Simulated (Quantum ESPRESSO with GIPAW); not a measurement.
# Solid-state NMR of SiO2 (Cristobalite high) by GIPAW

Wanted: NMR shieldings for each site of SiO2 (Cristobalite high).

Program: Quantum ESPRESSO with GIPAW 8.0dev (patched build). Level of theory: DFT, PBEsol, plane-wave PAW (pslibrary 1.0.0 recipes), scalar-relativistic, GIPAW; a patched development version of the program. Results are calculated unless marked as measured.

**1. The starting structure**

The structure is cubic, space group P2_13 (No. 198). The conventional cell has a = 7.160 Å, b = 7.160 Å, c = 7.160 Å, α = 90.00°, β = 90.00°, γ = 90.00°. Nearest to Si lie 4 O at 1.61 to 1.62 Å. Nearest to O lie 2 Si at 1.62 Å. Nearest to O lie 2 Si at 1.61 Å. Farther neighbours and most contacts between anions are not listed.

The cell is an entry of the Crystallography Open Database; it need not be the form that is stable at ambient conditions.

This structure had its atoms relaxed beforehand (DFT, PBEsol, plane-wave PAW (pslibrary 1.0.0 recipes), Quantum ESPRESSO with GIPAW), starting from the database entry, since shieldings follow bond lengths closely.

**2. Ground state**

GIPAW is a response on top of the ground state, so the wavefunctions come first. Their errors pass straight into the induced current, hence the tight threshold. No empty states are asked for: the response is solved without them. The mesh has a spacing of 0.30 Å⁻¹ at most. The PAW files were made with ld1.x from the pslibrary 1.0.0 recipes, with GIPAW reconstruction switched on.

Input file run_scf.py:

```python
from ase import Atoms
from ase.calculators.espresso import Espresso, EspressoProfile

atoms = Atoms(
    ['Si', 'Si', 'Si', 'Si', 'Si', 'Si', 'Si', 'Si', 'O', 'O', 'O', 'O', 'O', 'O', 'O', 'O', 'O', 'O', 'O', 'O', 'O', 'O', 'O', 'O'],
    cell=[
        [7.16000000, 0.00000000, 0.00000000],
        [0.00000000, 7.16000000, 0.00000000],
        [0.00000000, 0.00000000, 7.16000000],
    ],
    scaled_positions=[
        [-0.01998783, 0.51998783, 0.48001217],
        [0.51998783, 0.48001217, -0.01998783],
        [0.48001217, -0.01998783, 0.51998783],
        [1.01998783, 1.01998783, 1.01998783],
        [0.72049471, 0.77950529, 0.22049471],
        [0.77950529, 0.22049471, 0.72049471],
        [0.22049471, 0.72049471, 0.77950529],
        [0.27950529, 0.27950529, 0.27950529],
        [0.16009947, 0.45371246, 0.36021197],
        [0.83990053, 0.95371246, 0.13978803],
        [0.33990053, 0.54628754, 0.86021197],
        [0.66009947, 0.04628754, 0.63978803],
        [0.45371246, 0.36021197, 0.16009947],
        [0.95371246, 0.13978803, 0.83990053],
        [0.54628754, 0.86021197, 0.33990053],
        [0.04628754, 0.63978803, 0.66009947],
        [0.36021197, 0.16009947, 0.45371246],
        [0.13978803, 0.83990053, 0.95371246],
        [0.86021197, 0.33990053, 0.54628754],
        [0.63978803, 0.66009947, 0.04628754],
        [0.85035136, 0.64964864, 0.35035136],
        [0.64964864, 0.35035136, 0.85035136],
        [0.35035136, 0.85035136, 0.64964864],
        [0.14964864, 0.14964864, 0.14964864],
    ],
    pbc=True,
)
atoms.calc = Espresso(
    profile=EspressoProfile(command='mpirun -np 4 pw.x -nk 4', pseudo_dir='./'),
    pseudopotentials={
        'Si': 'Si.pbesol-n-kjpaw_psl.1.0.0-gipaw.UPF',
        'O': 'O.pbesol-n-kjpaw_psl.1.0.0-gipaw.UPF',
    },
    input_data={
        'control': {'calculation': 'scf', 'prefix': 'x', 'outdir': './tmp/'},
        'system': {'ecutwfc': 55, 'ecutrho': 330, 'nbnd': 64},
        'electrons': {'conv_thr': 1.0e-10, 'mixing_beta': 0.7, 'electron_maxstep': 100},
    },
    kpts=(3, 3, 3),
    koffset=(1, 1, 1),
)
print('energy', atoms.get_potential_energy(), 'eV')
```

ASE writes espresso.pwi from it and starts pw.x, whose log goes to espresso.pwo.

The run is started by

```bash
python run_scf.py
```

What it wrote:

```text
Warning: card &CELL ignored
Warning: card &FCP ignored
Warning: card &RISM ignored

     using ibrav=0 with symmetry is DISCOURAGED, use correct ibrav instead

     bravais-lattice index     =            0
     lattice parameter (alat)  =      13.5304  a.u.
     unit-cell volume          =    2477.0551 (a.u.)^3
     number of atoms/cell      =           24
     number of atomic types    =            2
     number of electrons       =       128.00
     number of Kohn-Sham states=           64
     kinetic-energy cutoff     =      55.0000  Ry
     charge density cutoff     =     330.0000  Ry
     scf convergence threshold =      1.0E-10
     mixing beta               =       0.7000
     number of iterations used =            8  plain     mixing
     Exchange-correlation= SLA-PW-PSX-PSC
                           (   1   4  10   8   0   0   0)
[...]
Si                4.00    28.08500     Si( 1.00)
     O                 6.00    15.99900     O ( 1.00)

     12 Sym. Ops. (no inversion) found ( 9 have fractional translation)
[...]
number of k points=     4
[...]
Dense  grid:   251175 G-vectors     FFT dimensions: (  80,  80,  80)

     Smooth grid:   136411 G-vectors     FFT dimensions: (  64,  64,  64)

     Check: negative core charge=   -0.000003

     Initial potential from superposition of free atoms

     starting charge     127.9957, renormalised to     128.0000
     Starting wfcs are   96 randomized atomic wfcs

     Self-consistent Calculation

     iteration #  1     ecut=    55.00 Ry     beta= 0.70
     Davidson diagonalization with overlap
     ethr =  1.00E-02,  avg # of iterations =  2.0

     total energy              =   -1020.93379541 Ry
     estimated scf accuracy    <       7.56565132 Ry

     iteration #  2     ecut=    55.00 Ry     beta= 0.70
     Davidson diagonalization with overlap
     ethr =  5.91E-03,  avg # of iterations =  7.2

     total energy              =   -1025.73676915 Ry
     estimated scf accuracy    <       3.33575250 Ry

     iteration #  3     ecut=    55.00 Ry     beta= 0.70
     Davidson diagonalization with overlap
     ethr =  2.61E-03,  avg # of iterations =  2.0

     total energy              =   -1025.51498585 Ry
     estimated scf accuracy    <       0.89251147 Ry

[...]
total energy              =   -1026.37461978 Ry
[...]
iteration # 29     ecut=    55.00 Ry     beta= 0.70
     Davidson diagonalization with overlap
     ethr =  1.17E-13,  avg # of iterations =  9.2

     total energy              =   -1026.37461978 Ry
     estimated scf accuracy    <          2.4E-10 Ry

     iteration # 30     ecut=    55.00 Ry     beta= 0.70
     Davidson diagonalization with overlap
     ethr =  1.17E-13,  avg # of iterations =  1.0

     End of self-consistent calculation
     [one-electron energies left out]

!    total energy              =   -1026.37461978 Ry
     total all-electron energy =     -7035.228572 Ry
     estimated scf accuracy    <          9.3E-11 Ry

     The total energy is the sum of the following terms:
     one-electron contribution =    -388.22530492 Ry
     hartree contribution      =     257.99224440 Ry
     xc contribution           =    -169.58441099 Ry
     ewald contribution        =    -303.42838289 Ry
     one-center paw contrib.   =    -423.12876537 Ry

     convergence has been achieved in  30 iterations
[...]
JOB DONE.
```

It took 6.4 min on 4 MPI ranks of Arm Neoverse N1, shared host; peak memory 1.9 GiB.

It converged in 30 cycles to an estimated accuracy of 9e-11 Ry, on 4 irreducible k-points.

[end of part 1 of 2]

[Banner, clock, file and message-heading lines were taken out of the pw.x and gipaw.x logs.]

[Logs are printed without paths, hosts, clocks, repeated set-up lines and the standing remarks that a program may print on its own settings, such as how far it seeks lower states.]

[Hosts, paths, dates, database ids (printed as entryN), source tags and the programs' standing remarks are cut or masked in the printed files.]

[Where no reference line passes its bar on scatter, no shift is given, so a measured shift of this compound may stand uncompared.]
